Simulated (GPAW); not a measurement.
**Near-edge structure at the N K edge of Ti3AlN (Pm-3m)**

What does one-electron theory with a core hole give for the N K edge of Ti3AlN (Pm-3m)?

Program: GPAW 26.7.0. Level of theory: X-ray absorption from dipole matrix elements to empty bands, plane-wave PAW LDA. Results are calculated unless marked as measured.

## 1. Set-up

The structure is cubic, space group Pm-3m (No. 221). The conventional cell has a = 4.117 Å, b = 4.117 Å, c = 4.117 Å, α = 90.00°, β = 90.00°, γ = 90.00°. Ti has 2 N at 2.06 Å nearest. Nearest to Al lie 12 Ti at 2.91 Å. Nearest to N lie 6 Ti at 2.06 Å. Farther neighbours and most contacts between anions are not listed.

Coordinates:

```cif
data_structure
_symmetry_space_group_name_H-M 'P 1'
_symmetry_Int_Tables_number 1
_cell_length_a 4.1170
_cell_length_b 4.1170
_cell_length_c 4.1170
_cell_angle_alpha 90.000
_cell_angle_beta 90.000
_cell_angle_gamma 90.000
_cell_volume 69.78
loop_
_atom_site_label
_atom_site_type_symbol
_atom_site_fract_x
_atom_site_fract_y
_atom_site_fract_z
_atom_site_occupancy
Ti1 Ti 0.00000 0.50000 0.50000 1
Ti2 Ti 0.50000 0.50000 0.00000 1
Ti3 Ti 0.50000 0.00000 0.50000 1
Al4 Al 0.00000 0.00000 0.00000 1
N5 N 0.50000 0.50000 0.50000 1
```

## 2. Ground state of the crystal

A plain self-consistent run shows whether there is a gap, which decides the set-up of the core-hole run.

scf.py reads:

```python
import numpy as np
from ase import Atoms
from ase.parallel import parprint, paropen
from gpaw import GPAW, PW, FermiDirac, Mixer, MixerDif, setup_paths
from gpaw.test import gen
setup_paths.insert(0, '.')
gen('N', name='nch1s', xcname='LDA', corehole=(1, 0, 0), write_xml=True)
from gpaw.mpi import world
world.barrier()

atoms = Atoms('Ti3AlN',
    cell=[[4.11700859, 0, 0],
     [0, 4.11700859, 0],
     [0, 0, 4.11700859]],
    scaled_positions=[[0, 0.5, 0.5],
     [0.5, 0.5, 0],
     [0.5, 0, 0.5],
     [0, 0, 0],
     [0.5, 0.5, 0.5]],
    pbc=True)
atoms.calc = calc = GPAW(legacy_gpaw=True, mode=PW(500), xc='LDA', setups={4: 'nch1s'},
    kpts={'size': (6, 6, 6), 'gamma': True}, occupations=FermiDirac(0.05),
    charge=0, mixer=Mixer(0.1, 5, 50), maxiter=150,
    convergence={'density': 0.0001}, txt='scf.txt')
energy = atoms.get_potential_energy() + calc.get_reference_energy()
ef = calc.get_fermi_level()
out = dict(energy=energy, fermi=ef, forces=atoms.get_forces().tolist())
parprint(f'all-electron energy {energy:.4f} eV, Fermi level {ef:.4f} eV')
ev = np.array([[calc.get_eigenvalues(k, s) for k in range(len(calc.get_ibz_k_points()))] for s in range(calc.get_number_of_spins())])
out['homo'], out['lumo'], out['counts'] = ev[ev < ef].max(), ev[ev > ef].min(), sorted(set((ev < ef).sum((0, 2)).tolist()))
out['filled'] = (ev[:, 0] < ef).sum(1).tolist()
import json
with paropen('out.json', 'w') as f:
    json.dump(out, f)
```

Started as:

```console
> OMP_NUM_THREADS=1 mpirun -n 4 gpaw python scf.py
```

Numbers of over 12 decimals in the logs are rounded to 6 here.

The program printed:

```text
Input parameters:
  convergence: {density: 0.0001}
  kpts: {gamma: True,
         size: (6, 6, 6)}
  maxiter: 150
  mixer: {backend: pulay,
          beta: 0.1,
          method: separate,
          nmaxold: 5,
          weight: 50}
  mode: {ecut: 500.0,
         name: pw}
  occupations: {fixmagmom: False,
                name: fermi-dirac,
                width: 0.05}
  setups: {4: nch1s}

Initialize ...

[... PAW data sets ...]

Reference energy: -77571.142929  # eV

Spin-paired calculation

[... convergence settings ...]
Symmetries present (total): 48
  [... symmetry matrices ...]

216 k-points: 6 x 6 x 6 Monkhorst-Pack grid + [1/12,1/12,1/12]
20 k-points in the irreducible part of the Brillouin zone
       k-points in crystal coordinates                weights
   0:     0.00000000    0.00000000    0.00000000          1/216
   1:     0.16666667    0.00000000    0.00000000          6/216
   2:     0.16666667    0.16666667    0.00000000         12/216
   3:     0.16666667    0.16666667    0.16666667          8/216
   4:     0.33333333    0.00000000    0.00000000          6/216
   5:     0.33333333    0.16666667    0.00000000         24/216
   6:     0.33333333    0.16666667    0.16666667         24/216
   7:     0.33333333    0.33333333    0.00000000         12/216
   8:     0.33333333    0.33333333    0.16666667         24/216
   9:     0.33333333    0.33333333    0.33333333          8/216
          ...
  19:     0.50000000    0.50000000    0.50000000          1/216

Wave functions: Plane wave expansion
  Cutoff energy: 500.000 eV
  Number of coefficients (min, max): 1736, 1800
  Pulay-stress correction: 0.000000 eV/Ang^3 (de/decut=0.000000)
  Using FFTW library
  Wavefunction extrapolation:
    Improved wavefunction reuse through dual PAW basis

Occupation numbers: Fermi-Dirac:
  width: 0.0500  # eV

Eigensolver
   Davidson(niter=2)

Densities:
  Coarse grid: 24*24*24 grid
  Fine grid: 48*48*48 grid
  Total Charge: 0.000000

Density mixing:
  Method: separate
  Backend: pulay
  Linear mixing parameter: 0.1
  old densities: 5
  Width of damping distribution: 1.1
  Damping of long wavelength oscillations: 50

[... Hamiltonian set-up ...]
Number of atoms: 5
Number of atomic orbitals: 47
Number of bands in calculation: 31
Number of valence electrons: 44
Bands to converge: occupied

... initialized

Initializing position-dependent things.

Density initialized from atomic densities
Creating initial wave functions:
  31 bands from LCAO basis set

Positions:
   0 Ti     0.000000    2.058504    2.058504    ( 0.0000,  0.0000,  0.0000)
   1 Ti     2.058504    2.058504    0.000000    ( 0.0000,  0.0000,  0.0000)
   2 Ti     2.058504    0.000000    2.058504    ( 0.0000,  0.0000,  0.0000)
   3 Al     0.000000    0.000000    0.000000    ( 0.0000,  0.0000,  0.0000)
   4 N      2.058504    2.058504    2.058504    ( 0.0000,  0.0000,  0.0000)

Unit cell:
           periodic     x           y           z      points  spacing
  1. axis:    yes    4.117009    0.000000    0.000000    24     0.1715
  2. axis:    yes    0.000000    4.117009    0.000000    24     0.1715
  3. axis:    yes    0.000000    0.000000    4.117009    24     0.1715

  Lengths:   4.117009   4.117009   4.117009
  Angles:   90.000000  90.000000  90.000000

Effective grid spacing dv^(1/3) = 0.1715

iter:   1   -42.832365
iter:   2   -41.383528   -0.75  -1.25
iter:   3   -40.316715   -0.19  -1.34
iter:   4   -40.359746   -1.40  -1.65
iter:   5   -40.462108   -1.68  -1.67
iter:   6   -40.371691   -1.10  -1.84
iter:   7   -40.397914   -1.68  -2.32
iter:   8   -40.348797   -2.22  -2.24
iter:   9   -40.349789   -2.75  -2.87
iter:  10   -40.350026c  -3.56  -3.04
iter:  11   -40.350424c  -3.87  -2.99
iter:  12   -40.350470c  -4.50  -2.96
iter:  13   -40.350494c  -4.94  -2.97
iter:  14   -40.350172c  -5.19  -2.95
iter:  15   -40.358313c  -2.77  -2.97
iter:  16   -40.348688c  -2.65  -2.52
[...]
iter:  21   -40.349132c  -5.84  -3.79
iter:  22   -40.349132c  -6.51  -3.88
iter:  23   -40.349130c  -5.11  -3.89
iter:  24   -40.349137c  -5.43  -4.47c
iter:  25   -40.349127c  -6.09  -4.29c
iter:  26   -40.349128c  -7.76c -4.44c

Converged after 26 iterations.

Dipole moment: (-0.000000, -0.000000, -0.000000) |e|*Ang

Energy contributions relative to reference atoms: (reference = -77571.142929)

Kinetic:        +30.831406
Potential:      -28.678453
External:        +0.000000
XC:             -42.192251
Entropy (-ST):   -0.041139
Local:           -0.289261
SIC:             +0.000000
--------------------------
Free energy:    -40.369698
Extrapolated:   -40.349128

Showing only first 2 kpts
 Kpt  Band  Eigenvalues  Occupancy
  0    20      7.17492    2.00000
  0    21      7.17492    2.00000
  0    22     10.21121    0.00000
  0    23     10.21121    0.00000

  1    20      7.24509    2.00000
  1    21      7.27381    2.00000
  1    22      9.76483    0.00000
  1    23      9.90957    0.00000

Fermi level: 8.99406

No gap
No difference between direct/indirect transitions

Forces in eV/Ang:
  0 Ti    0.00000    0.00000    0.00000
  1 Ti   -0.00000    0.00000    0.00000
  2 Ti    0.00000    0.00000   -0.00000
  3 Al    0.00000    0.00000    0.00000
  4 N     0.00000    0.00000    0.00000
Scalar-relativistic atomic LDA calculation for N (Nitrogen, Z=7)
Core hole in 1s state (1s occupation: 2.0)
300 radial gridpoints.
|------------------------------------------------|
|------------------------------------------------|
[... the atom generator's iteration count ...]

Energy contributions:
-------------------------
Kinetic:      +53.816217
XC:            -6.142385
Potential:   -101.727472
-------------------------
Total:        -54.053639

state      eigenvalue         ekin         rmax
-----------------------------------------------
1s^2.0 :   -14.019608    21.782698        0.149
2s^2.0 :    -0.676924     2.368146        1.016
2p^3.0 :    -0.265967     1.838177        0.965
-----------------------------------------------
(units: Bohr and Hartree)

Generating PAW setup
Kinetic energy of the core from tauc = 43.592016
Cutoffs:
rc(s)=1.140
rc(p)=1.000
rc(d)=1.090
rc(vbar)=1.120
rc(comp)=1.090
rc(nct)=1.140

Kinetic energy of the core states: 43.565395
Charge: 0.0
Core electrons: 2.0
Valence electrons: 5.0
Pseudo-core charge: 0.013034
Shape function alpha=8.417
Pseudo-electron charge 5.012684
state    eigenvalue         norm
--------------------------------
2s(2) :    -0.676924     1.071713
*s    :     0.323076
2p(3) :    -0.265967     0.952074
*p    :     0.734033
*d    :     0.000000
--------------------------------

Diagonalizing with gridspacing h=0.050

state   all-electron     PAW
-------------------------------
2s:      -0.676924    -0.677975
2p:      -0.265967    -0.268121
*d:                    0.048644
*f:                    0.076426
-------------------------------
all-electron energy -77611.4921 eV, Fermi level 8.9941 eV
```

The job ended after 12 s (4 MPI ranks of Arm Neoverse V2, shared host; peak memory 0.2 GiB).

The mesh shows no gap, so the system is treated as a metal and the core electron is put at the Fermi level (neutral cell).

## 3. Spectrum without a core hole, N atom 5

This cheap baseline ignores the attraction of the hole: it shows the absorber's empty states as they are in the ground state. The data set with a hole of occupation 0 only carries the core orbital.

The absorber has 6 Ti at 2.06 Å (octahedral, site symmetry m-3m).

xas.py reads:

```python
import numpy as np
from ase import Atoms
from ase.parallel import parprint, paropen
from gpaw import GPAW, PW, FermiDirac, Mixer, MixerDif, setup_paths
from gpaw.test import gen
setup_paths.insert(0, '.')
gen('N', name='nch1s', xcname='LDA', corehole=(1, 0, 0), write_xml=True)
from gpaw.mpi import world
world.barrier()

atoms = Atoms('Ti3AlN',
    cell=[[4.11700859, 0, 0],
     [0, 4.11700859, 0],
     [0, 0, 4.11700859]],
    scaled_positions=[[0, 0.5, 0.5],
     [0.5, 0.5, 0],
     [0.5, 0, 0.5],
     [0, 0, 0],
     [0.5, 0.5, 0.5]],
    pbc=True)
atoms.calc = calc = GPAW(legacy_gpaw=True, mode=PW(500), xc='LDA', setups={4: 'nch1s'},
    kpts={'size': (8, 8, 8), 'gamma': True}, occupations=FermiDirac(0.1),
    charge=0, mixer=Mixer(0.1, 5, 50), maxiter=150,
    convergence={'density': 0.0001}, txt='scf.txt')
energy = atoms.get_potential_energy() + calc.get_reference_energy()
ef = calc.get_fermi_level()
out = dict(energy=energy, fermi=ef, forces=atoms.get_forces().tolist())
parprint(f'all-electron energy {energy:.4f} eV, Fermi level {ef:.4f} eV')
ev = np.array([[calc.get_eigenvalues(k, s) for k in range(len(calc.get_ibz_k_points()))] for s in range(calc.get_number_of_spins())])
out['homo'], out['lumo'], out['counts'] = ev[ev < ef].max(), ev[ev > ef].min(), sorted(set((ev < ef).sum((0, 2)).tolist()))
out['filled'] = (ev[:, 0] < ef).sum(1).tolist()

from ase.units import Ha
from gpaw.xas import dipole_matrix_elements
nb = int(calc.get_number_of_electrons() / 2) + 60
top, nb = nb, nb + 8 + nb // 12
nscf = calc.fixed_density(kpts={'size': (8, 8, 8), 'gamma': True}, nbands=nb,
    convergence={'bands': top, 'eigenstates': 1e-5}, maxiter=60, txt='nscf.txt')
cell = atoms.cell.array
ops = [cell.T @ U.T @ np.linalg.inv(cell.T) for U in nscf.wfs.kd.symmetry.op_scc]
E = np.arange(-25, 34, 0.1)
fwhm = np.interp(E, [4, 25], [0.9, 3.5])
Y, X, zero, highest = 0, 0, 1e9, 1e9
for spin in range(nscf.get_number_of_spins()):
    wfs = nscf.wfs
    A = dipole_matrix_elements(wfs.setups[4])
    eps = np.zeros((wfs.kd.nibzkpts, nb))
    d = np.zeros((3, A.shape[1], wfs.kd.nibzkpts, nb), complex)
    for kpt in wfs.kpt_u:
        if kpt.s == spin and 4 in kpt.P_ani:
            eps[kpt.k] = kpt.eps_n * Ha
            d[:, :, kpt.k] = (kpt.weight * wfs.nspins / 2) ** 0.5 * np.inner(A, kpt.P_ani[4])
    world.sum(eps)
    world.sum(d)
    T = np.einsum('amkn,bmkn->abkn', d, d.conj()).real
    T = sum(np.einsum('ai,ijkn,bj->abkn', R, T, R) for R in ops) / len(ops)
    empty = eps > ef
    zero, highest = min(zero, eps[empty].min()), min(highest, eps[:, top - 1].min())
    lines = [(eps, T, empty)] if spin == 0 else lines + [(eps, T, empty)]
for eps, T, empty in lines:
    f = np.einsum('aakn->akn', T).reshape(3, -1)
    x = eps.ravel() - zero
    w = np.interp(x, E, fwhm) / 2.35482
    g = np.exp(-0.5 * ((E[:, None] - x) / w) ** 2) / (w * (2 * np.pi) ** 0.5)
    Y = Y + (f * empty.ravel()) @ g.T
    X = X + (f * ~empty.ravel()) @ g.T
out.update(E=E.round(2).tolist(), xas=Y.tolist(), xes=X.tolist(), zero=zero, valid=highest - zero, nk=len(eps), nb=nb)
for i in range(0, len(E), 10):
    parprint(f'{E[i]:7.2f}', *(f'{v:10.3e}' for v in Y[:, i]))
import json
with paropen('out.json', 'w') as f:
    json.dump(out, f)
```

Started as:

```console
> OMP_NUM_THREADS=1 mpirun -n 4 gpaw python xas.py
```

The program printed:

```text
Input parameters:
  convergence: {density: 0.0001}
  kpts: {gamma: True,
         size: (8, 8, 8)}
  maxiter: 150
  mixer: {backend: pulay,
          beta: 0.1,
          method: separate,
          nmaxold: 5,
          weight: 50}
  mode: {ecut: 500.0,
         name: pw}
  occupations: {fixmagmom: False,
                name: fermi-dirac,
                width: 0.1}
  setups: {4: nch1s}

Initialize ...

[...]
*p    :     0.734033
*d    :     0.000000
--------------------------------

Diagonalizing with gridspacing h=0.050

state   all-electron     PAW
-------------------------------
2s:      -0.676924    -0.677975
2p:      -0.265967    -0.268121
*d:                    0.048644
*f:                    0.076426
-------------------------------
all-electron energy -77611.4967 eV, Fermi level 8.9684 eV
[...]
32.00  1.265e-04  1.265e-04  1.265e-04
  33.00  1.374e-04  1.374e-04  1.374e-04
[key lines of the parts left out:]
Converged after 36 iterations.
Dipole moment: (-0.000000, 0.000000, -0.000000) |e|*Ang
Free energy:    -40.432602
Fermi level: 8.96845
```

Run time: 42 s. Hardware: 4 MPI ranks; peak memory 0.28 GiB; 2.8 min of CPU time.

The N K spectrum, N atom 5, no core hole (energy from the lowest empty level; intensity scaled to a mean of 1 over the first 20 eV):

| E (eV) | intensity |
| --- | --- |
| -2.0 | 0.00 |
| -1.4 | 0.00 |
| -0.8 | 0.02 |
| -0.2 | 0.35 |
| 0.4 | 0.91 |
| 1.0 | 0.67 |
| 1.6 | 0.40 |
| 2.2 | 1.15 |
| 2.8 | 2.09 |
| 3.4 | 1.91 |
| 4.0 | 1.47 |
| 4.6 | 1.58 |
| 5.2 | 1.60 |
| 5.8 | 1.34 |
| 6.4 | 1.21 |
| 7.0 | 1.13 |
| 7.6 | 1.33 |
| 8.2 | 1.45 |
| 8.8 | 1.10 |
| 9.4 | 0.66 |
| 10.0 | 0.47 |
| 10.6 | 0.41 |
| 11.2 | 0.45 |
| 11.8 | 0.62 |
| 12.4 | 0.87 |
| 13.0 | 1.14 |
| 13.6 | 1.29 |
| 14.2 | 1.24 |
| 14.8 | 1.03 |
| 15.4 | 0.78 |
| 16.0 | 0.58 |
| 16.6 | 0.49 |
| 17.2 | 0.52 |
| 17.8 | 0.65 |
| 18.4 | 0.80 |
| 19.0 | 0.88 |
| 19.6 | 0.86 |
| 20.2 | 0.75 |
| 20.8 | 0.62 |
| 21.4 | 0.50 |
| 22.0 | 0.43 |
| 22.6 | 0.40 |
| 23.2 | 0.40 |
| 23.8 | 0.42 |
| 24.4 | 0.46 |
| 25.0 | 0.50 |
| 25.6 | 0.52 |
| 26.2 | 0.54 |
| 26.8 | 0.55 |
| 27.4 | 0.56 |
| 28.0 | 0.58 |
| 28.6 | 0.59 |
| 29.2 | 0.60 |
| 29.8 | 0.61 |
| 30.4 | 0.64 |
| 31.0 | 0.69 |
| 31.6 | 0.74 |

Main maxima below 24 eV (height): 0.5 eV (0.91), 2.9 eV (2.09), 4.9 eV (1.66), 8.1 eV (1.46), 13.8 eV (1.30) and 19.2 eV (0.88). A K edge sees empty p states; the first features are N p mixed into the empty d states of the Ti neighbours, and the broad ones above probably into the cations' higher empty bands.

The same matrix elements for filled bands give the N K emission of N atom 5 (ground-state approximation; energy from the lowest empty level, largest value 1):

| E (eV) | emission |
| --- | --- |
| -24.00 | 0.00 |
| -23.25 | 0.00 |
| -22.50 | 0.00 |
| -21.75 | 0.00 |
| -21.00 | 0.00 |
| -20.25 | 0.00 |
| -19.50 | 0.00 |
| -18.75 | 0.00 |
| -18.00 | 0.00 |
| -17.25 | 0.00 |
| -16.50 | 0.00 |
| -15.75 | 0.00 |
| -15.00 | 0.00 |
| -14.25 | 0.00 |
| -13.50 | 0.00 |
| -12.75 | 0.00 |
| -12.00 | 0.00 |
| -11.25 | 0.00 |
| -10.50 | 0.00 |
| -9.75 | 0.00 |
| -9.00 | 0.00 |
| -8.25 | 0.00 |
| -7.50 | 0.03 |
| -6.75 | 0.45 |
| -6.00 | 0.58 |
| -5.25 | 0.86 |
| -4.50 | 0.91 |
| -3.75 | 0.28 |
| -3.00 | 0.08 |
| -2.25 | 0.08 |
| -1.50 | 0.02 |
| -0.75 | 0.03 |
| 0.00 | 0.03 |
| 0.75 | 0.00 |
| 1.50 | 0.00 |
| 2.25 | 0.00 |
| 3.00 | 0.00 |

Emission maxima: -4.8 eV (1.00).

## 4. Reference energy of the supercell

The photon energy needs a difference of total energies, so the cell and mesh of the coming hole run are first run without a hole.

Changes to scf.py since step 2:

```diff
@@ -10,14 +10,29 @@
 
-atoms = Atoms('Ti3AlN',
-    cell=[[4.11700859, 0, 0],
-     [0, 4.11700859, 0],
-     [0, 0, 4.11700859]],
-    scaled_positions=[[0, 0.5, 0.5],
+atoms = Atoms('Ti12Al4N4',
+    cell=[[4.11700859, 4.11700859, 4.11700859],
+     [-4.11700859, 4.11700859, -4.11700859],
+     [-4.11700859, 4.11700859, 4.11700859]],
+    scaled_positions=[[0.25, 0, 0.25],
+     [0.75, 0.5, 0.25],
+     [0.25, 0.5, 0.75],
+     [0.75, 0, 0.75],
+     [0.5, 0.25, 0.75],
+     [0, 0.75, 0.75],
+     [0.5, 0.75, 0.25],
+     [0, 0.25, 0.25],
+     [0.25, 0.75, 0],
+     [0.75, 0.25, 0],
+     [0.25, 0.25, 0.5],
+     [0.75, 0.75, 0.5],
+     [0, 0, 0],
      [0.5, 0.5, 0],
+     [0, 0.5, 0.5],
      [0.5, 0, 0.5],
-     [0, 0, 0],
-     [0.5, 0.5, 0.5]],
+     [0.5, 0, 0],
+     [0, 0.5, 0],
+     [0.5, 0.5, 0.5],
+     [0, 0, 0.5]],
     pbc=True)
-atoms.calc = calc = GPAW(legacy_gpaw=True, mode=PW(500), xc='LDA', setups={4: 'nch1s'},
-    kpts={'size': (6, 6, 6), 'gamma': True}, occupations=FermiDirac(0.05),
+atoms.calc = calc = GPAW(legacy_gpaw=True, mode=PW(500), xc='LDA', setups={16: 'nch1s'},
+    kpts={'size': (4, 4, 4), 'gamma': True}, occupations=FermiDirac(0.1),
     charge=0, mixer=Mixer(0.1, 5, 50), maxiter=150,
```

Started as:

```console
> OMP_NUM_THREADS=1 mpirun -n 4 gpaw python scf.py
```

The program printed:

```text
Input parameters:
  convergence: {density: 0.0001}
  kpts: {gamma: True,
         size: (4, 4, 4)}
  maxiter: 150
  mixer: {backend: pulay,
          beta: 0.1,
          method: separate,
          nmaxold: 5,
          weight: 50}
  mode: {ecut: 500.0,
         name: pw}
  occupations: {fixmagmom: False,
                name: fermi-dirac,
                width: 0.1}
  setups: {16: nch1s}

Initialize ...

[...]
2s(2) :    -0.676924     1.071713
*s    :     0.323076
2p(3) :    -0.265967     0.952074
*p    :     0.734033
*d    :     0.000000
--------------------------------

Diagonalizing with gridspacing h=0.050

state   all-electron     PAW
-------------------------------
2s:      -0.676924    -0.677975
2p:      -0.265967    -0.268121
*d:                    0.048644
*f:                    0.076426
-------------------------------
all-electron energy -310445.9872 eV, Fermi level 8.9654 eV
[key lines of the parts left out:]
Converged after 28 iterations.
Dipole moment: (-0.000000, 0.000000, -0.000000) |e|*Ang
Free energy:   -161.728665
Fermi level: 8.96538
```

It took 3.2 min on 4 MPI ranks; peak memory 0.49 GiB.

Reference energy: -310445.987 eV with the cores included.

(Part 1 of 3 ends here.)

[Banner, clock and machine lines of the logs are left out without a mark of their own.]

[Logs are printed without paths, hosts, clocks, repeated set-up lines and the standing remarks that a program may print on its own settings, such as how far it seeks lower states.]

[Hosts, paths, dates, database ids (printed as entryN), source tags and the programs' standing remarks are cut or masked in the printed files.]

[Lists of maxima count a maximum above −3 eV only where it reaches 4 % of the highest in the window and stands out from its surroundings by 2 % of it (1.5 % where it reaches 55 %); shoulders and weaker maxima are passed over, and of the rest the first, up to two pre-edge ones and the few strongest are named.]
